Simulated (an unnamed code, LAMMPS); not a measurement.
## A frame of liquid Al2O3 from 2400 K, run at 300 K (105 atoms): a short ab initio trajectory

How do the atoms of a frame of liquid Al2O3 from 2400 K, run at 300 K (105 atoms) move, and what local order do they keep?

Program: the unnamed code. Level of theory: Kohn-Sham DFT, PBE, PAW (set soft_2), plane waves. Results are calculated unless marked as measured.

### 1. The structure

The cell holds 105 atoms: 42 Al and 63 O. Its edges and angles: a = 10.676 Å, b = 10.676 Å, c = 10.676 Å, α = 90.0°, β = 90.0°, γ = 90.0°. 105 atoms (42 Al, 63 O) placed at random at 2.92 g/cm³, melted at 4500 K for 20 ps at fixed volume with the Morse and Coulomb pair potential with partial charges (Pedone, Malavasi, Menziani, Cormack and Segre, J. Phys. Chem. B 110, 11780 (2006)). Snapshot at the end of a hold of 20 ps at 2400 K and fixed volume.

Before any run, some limits are plain. The starting topology of bonds comes from the classical model. The cell was made at 2400 K but the dynamics is set to 300 K: the trajectory isn't one at 2400 K. Sampling is at Γ alone, for a cell whose shortest periodic width is 11 Å.

### 2. Making the structure

A classical potential supplies the starting structure, since it reaches far longer times than DFT.

This step: classical MD, Morse and Coulomb pair potential with partial charges (Pedone, Malavasi, Menziani, Cormack and Segre, J. Phys. Chem. B 110, 11780 (2006)) (LAMMPS 22 Jul 2025 - Update 4).

in.lmp

```
# melt-quench of Al42O63
units metal
atom_style charge
boundary p p p
region box block 0 10.6756 0 10.6756 0 10.6756
create_box 2 box
mass 1 26.9815   # Al
mass 2 15.9990   # O
create_atoms 1 random 42 642318 NULL overlap 1.5 maxtry 2000
create_atoms 2 random 63 642325 NULL overlap 1.5 maxtry 2000
pair_style hybrid/overlay pedone 5.5 coul/long 8.0
pair_coeff * * coul/long
pair_coeff 1 2 pedone 0.361581 1.900442 2.164818 0.9   # Al-O
pair_coeff 2 2 pedone 0.042395 1.379316 3.618701 22   # O-O
set type 1 charge 1.8
set type 2 charge -1.2
kspace_style pppm 1.0e-4
neigh_modify delay 0 every 1 check yes
thermo_style custom step time temp pe press density
thermo_modify norm yes
timestep 0.002
thermo 100
min_style cg
minimize 1e-4 1e-4 200 2000
reset_timestep 0
velocity all create 4500 642319 mom yes dist gaussian
fix lim all nve/limit 0.05
fix lan all langevin 4500 4500 0.2 642320 zero yes
thermo 500
run 1000 post no
unfix lim
unfix lan
thermo 1666
fix md all nvt temp 4500 4500 0.2
run 10000 post no
unfix md
thermo 1666
fix md all nvt temp 4500 2400 0.2
run 5000 post no
unfix md
compute msd all msd com yes
thermo 2500
fix md all nvt temp 2400 2400 0.2
run 10000 post no
print "== T2400: mean square displacement over the hold $(c_msd[4]:%.2f) A^2"
unfix md
uncompute msd
write_dump all custom T2400.dump id type xs ys zs modify sort id
```

Run with:

```
lmp -in in.lmp -log none -nocite
```

Numbers of over 12 decimals in the logs are rounded to 6 here.

What it wrote:

```text
LAMMPS (22 Jul 2025 - Update 4)
Created orthogonal box = (0 0 0) to (10.6756 10.6756 10.6756)
Created 42 atoms
Created 63 atoms
PPPM initialization ...
  G vector (1/distance) = 0.38433252
  grid = 12 12 12
  estimated relative force accuracy = 4.974365e-05
   Step          Time           Temp          PotEng         Press         Density
         0   0              0             -2.957401       632125.74      2.9222765
        75   0.15           0             -13.439458     -85183.748      2.9222765
Minimization stats:
  Stopping criterion = energy tolerance
  Energy initial, next-to-last, final =
      -2.9574010468615  -13.4384189956391  -13.4394578481977
  Force two-norm initial, final = 289.14014 1.8209282
  Iterations, force evaluations = 75 94
   Step          Time           Temp          PotEng         Press         Density
[... 8 lines left out ...]
      4998   9.996          4001.5393     -12.725674      24679.357      2.9222765
      6664   13.328         3781.692      -12.826473     -20930.17       2.9222765
      8330   16.66          4839.4259     -12.780157      34146.9        2.9222765
      9996   19.992         4120.4495     -12.840742     -12122.798      2.9222765
[... 1 line left out ...]
   Step          Time           Temp          PotEng         Press         Density
[... 5 lines left out ...]
   Step          Time           Temp          PotEng         Press         Density
[... 2 lines left out ...]
     20000   40             2145.3695     -13.142875     -80370.123      2.9222765
     22500   45             2391.4713     -13.162188     -34325.086      2.9222765
     25000   50             2328.99       -13.166733     -30006.293      2.9222765
     26000   52             2250.2814     -13.133501     -53318.781      2.9222765
== T2400: mean square displacement over the hold 27.44 A^2
```

### 3. Single point at the start

The forces at the start show how far the geometry lies from a minimum of this functional.

input.yaml

```yaml
crystal:
  lattice:
    - [10.6756, 0.0, 0.0]
    - [0.0, 10.6756, 0.0]
    - [0.0, 0.0, 10.6756]
  atoms:
    - { symbol: Al, position: [0.60576, 0.88668, 0.61649] }
    - { symbol: Al, position: [0.84633, 0.25531, 0.21184] }
    - { symbol: Al, position: [0.17458, 0.59835, 0.1749] }
    - { symbol: Al, position: [0.10382, 0.3831, 0.30899] }
    - { symbol: Al, position: [0.28757, 0.87726, 0.21335] }
    - { symbol: Al, position: [0.66831, 0.86355, 0.15048] }
    - { symbol: Al, position: [0.98207, 0.63684, 0.79708] }
    - { symbol: Al, position: [0.80848, 0.55943, 0.19835] }
    - { symbol: Al, position: [0.789, 0.02789, 0.37325] }
    - { symbol: Al, position: [0.05762, 0.1149, 0.3043] }
    - { symbol: Al, position: [0.19796, 0.47552, 0.94042] }
    - { symbol: Al, position: [0.24144, 0.26542, 0.12444] }
    - { symbol: Al, position: [0.41481, 0.33752, 0.76715] }
    - { symbol: Al, position: [0.05192, 0.87636, 0.78776] }
    - { symbol: Al, position: [0.49005, 0.36989, 0.08433] }
    - { symbol: Al, position: [0.48011, 0.0996, 0.17728] }
    - { symbol: Al, position: [0.35308, 0.4665, 0.35952] }
    - { symbol: Al, position: [0.0101, 0.53768, 0.50399] }
    - { symbol: Al, position: [0.45055, 0.61061, 0.59778] }
    - { symbol: Al, position: [0.66788, 0.42507, 0.3803] }
    - { symbol: Al, position: [0.53098, 0.23405, 0.40389] }
    - { symbol: Al, position: [0.1996, 0.96827, 0.98798] }
    - { symbol: Al, position: [0.49033, 0.64759, 0.25955] }
    - { symbol: Al, position: [0.79237, 0.63031, 0.60691] }
    - { symbol: Al, position: [0.05213, 0.86019, 0.25855] }
    - { symbol: Al, position: [0.21699, 0.20551, 0.86403] }
    - { symbol: Al, position: [0.27236, 0.21251, 0.53939] }
    - { symbol: Al, position: [0.64374, 0.68118, 0.84484] }
    - { symbol: Al, position: [0.43705, 0.58264, 0.96676] }
    - { symbol: Al, position: [0.31453, 0.89322, 0.72165] }
    - { symbol: Al, position: [0.3874, 0.9739, 0.41789] }
    - { symbol: Al, position: [0.00177, 0.32967, 0.70367] }
    - { symbol: Al, position: [0.47452, 0.88536, 0.9393] }
    - { symbol: Al, position: [0.0739, 0.96664, 0.55205] }
    - { symbol: Al, position: [0.81394, 0.7405, 0.34895] }
    - { symbol: Al, position: [0.90127, 0.06351, 0.002] }
    - { symbol: Al, position: [0.84981, 0.74673, 0.03377] }
    - { symbol: Al, position: [0.7428, 0.23026, 0.92406] }
    - { symbol: Al, position: [0.84802, 0.08407, 0.68742] }
    - { symbol: Al, position: [0.73157, 0.29904, 0.62322] }
    - { symbol: Al, position: [0.76558, 0.47483, 0.89596] }
    - { symbol: Al, position: [0.28478, 0.72597, 0.47211] }
    - { symbol: O, position: [0.56924, 0.26955, 0.76034] }
    - { symbol: O, position: [0.769, 0.04768, 0.55402] }
    - { symbol: O, position: [0.07978, 0.54427, 0.86692] }
    - { symbol: O, position: [0.67357, 0.58634, 0.29896] }
    - { symbol: O, position: [0.29265, 0.22898, 0.70368] }
    - { symbol: O, position: [0.81407, 0.95323, 0.06143] }
    - { symbol: O, position: [0.26674, 0.36614, 0.45631] }
    - { symbol: O, position: [0.87088, 0.21234, 0.08197] }
    - { symbol: O, position: [0.26513, 0.4545, 0.24924] }
    - { symbol: O, position: [0.05565, 0.01306, 0.92854] }
    - { symbol: O, position: [0.39687, 0.1291, 0.45301] }
    - { symbol: O, position: [0.05003, 0.72878, 0.65993] }
    - { symbol: O, position: [0.52183, 0.99772, 0.06562] }
    - { symbol: O, position: [0.37069, 0.72467, 0.27752] }
    - { symbol: O, position: [0.81379, 0.10202, 0.842] }
    - { symbol: O, position: [0.47336, 0.51117, 0.12043] }
    - { symbol: O, position: [0.63787, 0.29791, 0.03352] }
    - { symbol: O, position: [0.61162, 0.14455, 0.29514] }
    - { symbol: O, position: [0.78493, 0.38478, 0.26003] }
    - { symbol: O, position: [0.00449, 0.49703, 0.66088] }
    - { symbol: O, position: [0.47241, 0.7228, 0.9021] }
    - { symbol: O, position: [0.22117, 0.97467, 0.61802] }
    - { symbol: O, position: [0.13698, 0.24204, 0.23617] }
    - { symbol: O, position: [0.8966, 0.61342, 0.44387] }
    - { symbol: O, position: [0.97881, 0.96503, 0.6713] }
    - { symbol: O, position: [0.87742, 0.12919, 0.2984] }
    - { symbol: O, position: [0.69246, 0.77068, 0.96328] }
    - { symbol: O, position: [0.43317, 0.57486, 0.43605] }
    - { symbol: O, position: [0.88976, 0.71532, 0.1982] }
    - { symbol: O, position: [0.16431, 0.60738, 0.41712] }
    - { symbol: O, position: [0.13357, 0.12962, 0.46717] }
    - { symbol: O, position: [0.00591, 0.38541, 0.41193] }
    - { symbol: O, position: [0.20744, 0.86598, 0.83775] }
    - { symbol: O, position: [0.32987, 0.87475, 0.03858] }
    - { symbol: O, position: [0.3537, 0.74938, 0.61116] }
    - { symbol: O, position: [0.11443, 0.97653, 0.18422] }
    [... 21 atom lines left out ...]
    - { symbol: O, position: [0.89834, 0.23982, 0.61943] }
    - { symbol: O, position: [0.60129, 0.73843, 0.69417] }
    - { symbol: O, position: [0.05534, 0.527, 0.16661] }
    - { symbol: O, position: [0.74037, 0.4848, 0.57822] }
    - { symbol: O, position: [0.51037, 0.91196, 0.49784] }
    - { symbol: O, position: [0.99815, 0.94907, 0.39056] }
kpoints:
  mp_grid: { grid: [1, 1, 1] }
hamiltonian:
  xc: pbe
scf:
  occupations: { method: fermi_dirac, width: 0.207 }
output:
  forces: true
```

Run with:

```
dft run input.yaml --threads 4 --pin off --max-ram 8192MiB --backend cpu --events-out ev --progress --plain --runs-dir out
```

What it wrote:

```text
band count auto-derived: 372 (N_el = 504.0; filled up to band 252; 357 by the electrons, moments and atoms)
Engine: dft, aarch64-unknown-linux-gnu
Pseudopotentials: kind: paw
Pseudopotential: Al, paw, valence charge 3, recommended cutoff 420 eV (normal), Al.paw
Pseudopotential: O, paw, valence charge 6, recommended cutoff 420 eV (normal), O.paw
Functional definition: PBE
  parameter kappa = 0.804
  parameter beta = 0.066725
  exchange = pbe_x(kappa = kappa, mu = beta*pi^2/3)
  correlation = pbe_c(beta = beta)
Crystal: 105 atoms, lattice volume = 1216.681 Å³
Basis set: ecut = 420 eV, 23847 PW (Γ), exchange–correlation on 144×144×144 points (8 copies of the dense FFT grid, shifted against one another)
Bands: 372, of which v1, the nominal top of the filled ones, is band 252 counted from 1 (251 counted from 0)
Symmetry: 1 space group operations
Space group: P1 (ITA 1), of the structure as read, at distance tolerance 1.1e-4 Å
k-points: 1
Non-local potential: Al, projectors of the file, l = 0: 2, l = 1: 2, l = 2: 1
Non-local potential: O, projectors of the file, l = 0: 2, l = 1: 2, l = 2: 1
PAW form: soft (Blöchl's): semilocal exchange-correlation on the pseudo side does not see the compensation charge
PAW one-centre angular grid: Al, 110 points (default); XC on 64 Gauss nodes
PAW one-centre angular grid: O, 110 points (default); XC on 64 Gauss nodes
Initial density: superposition of atomic densities (neutral atoms: chi_scale 0, normalization atom), corrected by the library's trained network
Initial wavefunctions: pseudopotential atomic-orbital guess
Functional: x = pbe(κ = 0.804, μ = 0.219515), c = pbe(β = 0.066725)
SCF iter   1: F=—  HF=-58415.277073 eV  |F-HF|=—  |Δ(HF+E_count)|=         —  Δρ=3.46e-3  dr2=1.69e-1  ethr=1.77e-3  ⟨swp⟩=5.0  Hψ=1584  notcnv=0  defer=51
preconditioner: auto → Resta (q_TF=auto, 2.356 Å⁻¹)  ε∞=3.5  [insulator: Δε(μ)=1.522 eV  Ē_g=15.019 eV  σ=0.207 eV  W_gap=0.95  n_scr=256 (ndim 8)  ℏωp=23.9 eV  f_vac=0.035  D(μ)=0.62/eV (n_scr^D=0)  ε∞_Penn≈3.5]
SCF iter   2: F=—  HF=-58415.260472 eV  |F-HF|=—  |Δ(HF+E_count)|=   1.66e-2  Δρ=1.89e-3  dr2=3.86e-2  ethr=3.36e-5  ⟨swp⟩=2.0  Hψ=547  notcnv=0  defer=51
SCF iter   3: F=—  HF=-58415.263037 eV  |F-HF|=—  |Δ(HF+E_count)|=   2.57e-3  Δρ=8.37e-4  dr2=1.19e-2  ethr=7.67e-6  ⟨swp⟩=3.0  Hψ=497  notcnv=0  defer=51
SCF iter   4: F=—  HF=-58415.263380 eV  |F-HF|=—  |Δ(HF+E_count)|=   3.43e-4  Δρ=3.48e-4  dr2=1.53e-3  ethr=2.36e-6  ⟨swp⟩=2.0  Hψ=500  notcnv=0  defer=51
SCF iter   5: F=—  HF=-58415.263398 eV  |F-HF|=—  |Δ(HF+E_count)|=   1.74e-5  Δρ=1.97e-4  dr2=4.71e-4  ethr=3.04e-7  ⟨swp⟩=2.0  Hψ=500  notcnv=0  defer=51
SCF iter   6: F=—  HF=-58415.263457 eV  |F-HF|=—  |Δ(HF+E_count)|=   5.93e-5  Δρ=8.82e-5  dr2=9.61e-5  ethr=9.34e-8  ⟨swp⟩=2.0  Hψ=496  notcnv=0  defer=51
SCF iter   7: F=—  HF=-58415.264819 eV  |F-HF|=—  |Δ(HF+E_count)|=   1.36e-3  Δρ=3.04e-5  dr2=1.27e-5  ethr=1.91e-8  ⟨swp⟩=2.0  Hψ=624  notcnv=0  defer=51
SCF iter   8: F=—  HF=-58415.264826 eV  |F-HF|=—  |Δ(HF+E_count)|=   7.01e-6  Δρ=1.50e-5  dr2=3.03e-6  ethr=2.52e-9  ⟨swp⟩=2.0  Hψ=502  notcnv=0  defer=51
SCF iter   9: F=—  HF=-58415.264828 eV  |F-HF|=—  |Δ(HF+E_count)|=   1.94e-6  Δρ=6.01e-6  dr2=5.11e-7  ethr=6.01e-10  ⟨swp⟩=2.0  Hψ=511  notcnv=0  defer=51
SCF iter  10: F=-58415.264829 eV  HF=-58415.264829 eV  |F-HF|=5.48e-8  |Δ(HF+E_count)|=   4.75e-7  Δρ=2.33e-6  dr2=7.40e-8  ethr=1.98e-11  ⟨swp⟩=3.0  Hψ=1127  notcnv=0
SCF 1 converged in 10 iterations: F = -58415.264829 eV  dr2 = 7.40e-8
  greatest PAW one-centre occupation: 0.872 electrons in one spin orbital (limit 2), on the O atom at site 96 (counted from 0), in its partial waves of l = 0
SCF converged after 10 iterations
Free energy (F): -58415.264829 eV
Harris-Foulkes:  -58415.264829 eV  (|F-HF|=5.48e-8)
Internal energy: -58415.108311 eV  (E = F + TS)
E sigma→0 (E₀):  -58415.186570 eV
Entropy (-TS):   -0.156518 eV (-1.491 meV/atom)
Fermi energy:    6.380110 eV
--- Per-component energies (eV) ---
  E_band       = -984.422495
  E_kinetic    = 12262.124737
  E_local      = -28220.267694  (includes V_loc(G=0)·N_el)
  E_nonlocal   = 3443.986501
  E_hartree    = 10601.562914
  E_xc         = -6375.981528
  E_vxc        = -7223.410642  (∫ρ·V_xc dr)
  E_paw        = -29630.433706  (= ΣΔE_a)
  E_vpaw       = -2450.143567  (= ΣTr[D̂ρ^β])
  E_aug_tail   = 0.158104  (compensation charges beyond the density's cutoff)
  E_ewald      = -20496.257639
  E_smearing   = -0.156518  (= −TS)
  E_closure    = -0.000000  (closes the sum)
  Σ components = -58415.264829   (vs F -58415.264829, Δ=0.00e0)
--- Forces (eV/Å), atoms counted from 1 ---
  atom   1  Al     0.18758651    -0.38961939     0.41540847
  atom   2  Al    -2.56283463     1.94985860     7.13138121
  atom   3  Al     8.61511185     4.31544946     1.80916559
  atom   4  Al     6.87708368     4.20272813    -4.23844282
  atom   5  Al     1.32553089    -3.55328578    -0.26067785
  atom   6  Al     4.89201185     7.60733309    -3.28419663
  atom   7  Al     0.45190466     1.47152101    -3.60772400
  atom   8  Al     1.62947018    -2.64794030    -1.29880069
  atom   9  Al    -2.37576283    -0.24089347     4.47787848
  atom  10  Al     0.65693197    -2.38501141     3.37710714
  atom  11  Al     0.80237262     3.51443478     0.76675346
  atom  12  Al     1.65296546     0.57336791    -2.42812800
  atom  13  Al     2.32010892     1.72819027    -2.07433821
  atom  14  Al    -1.33364590    -2.13156104     1.02279579
[...]
atom 104  O     -0.06001514    -0.10754993    -1.17273111
  atom 105  O     -0.19869845    -0.88349426     0.47978934
  max |Σ_I F_I| component: 2.09e-4 eV/Å
```

Run time: 13 s. Hardware: 4 threads of Arm Neoverse V2, shared host; peak memory 1.4 GiB.

In the SCF lines HF is the Harris–Foulkes energy and dr2 the Hartree energy of the density residual, in eV; the loop may stop once dr2 is under the threshold and the program's other checks hold. Hψ counts applications of the Hamiltonian.

The run gave:

* free energy: -58415.2648 eV
* free energy per atom: -556.3359 eV/atom
* SCF cycles: 10
* r.m.s. force component: 2.735 eV/Å
* longest force: 12.76 eV/Å
* Fermi energy: 6.38 eV

The r.m.s. force component of 2.7 eV/Å sets the starting point.

Neighbours are counted within 2.49 Å (O-Al).

Length of the force by element and coordination:

| element | coordination | atoms | mean length of the force (eV/Å) | spread | least | most |
| --- | --- | --- | --- | --- | --- | --- |
| Al | all | 42 | 4.53 | 2.34 | 0.600 | 9.80 |
| Al | 3 | 1 | 7.82 | 0 | 7.82 | 7.82 |
| Al | 4 | 25 | 4.49 | 2.17 | 0.600 | 9.80 |
| Al | 5 | 15 | 4.43 | 2.59 | 1.31 | 9.62 |
| Al | 6 | 1 | 3.80 | 0 | 3.80 | 3.80 |
| O | all | 63 | 3.74 | 2.47 | 0.414 | 12.8 |
| O | 2 | 13 | 3.61 | 3.21 | 0.745 | 12.4 |
| O | 3 | 42 | 3.80 | 2.03 | 0.996 | 12.8 |
| O | 4 | 8 | 3.64 | 3.13 | 0.414 | 10.4 |

[end of part 1 of 3]

[Logs are printed without paths, hosts, clocks, repeated set-up lines and the standing remarks that a program may print on its own settings, such as how far it seeks lower states.]

[Hosts, paths, dates, database ids (printed as entryN), source tags and the programs' standing remarks are cut or masked in the printed files.]
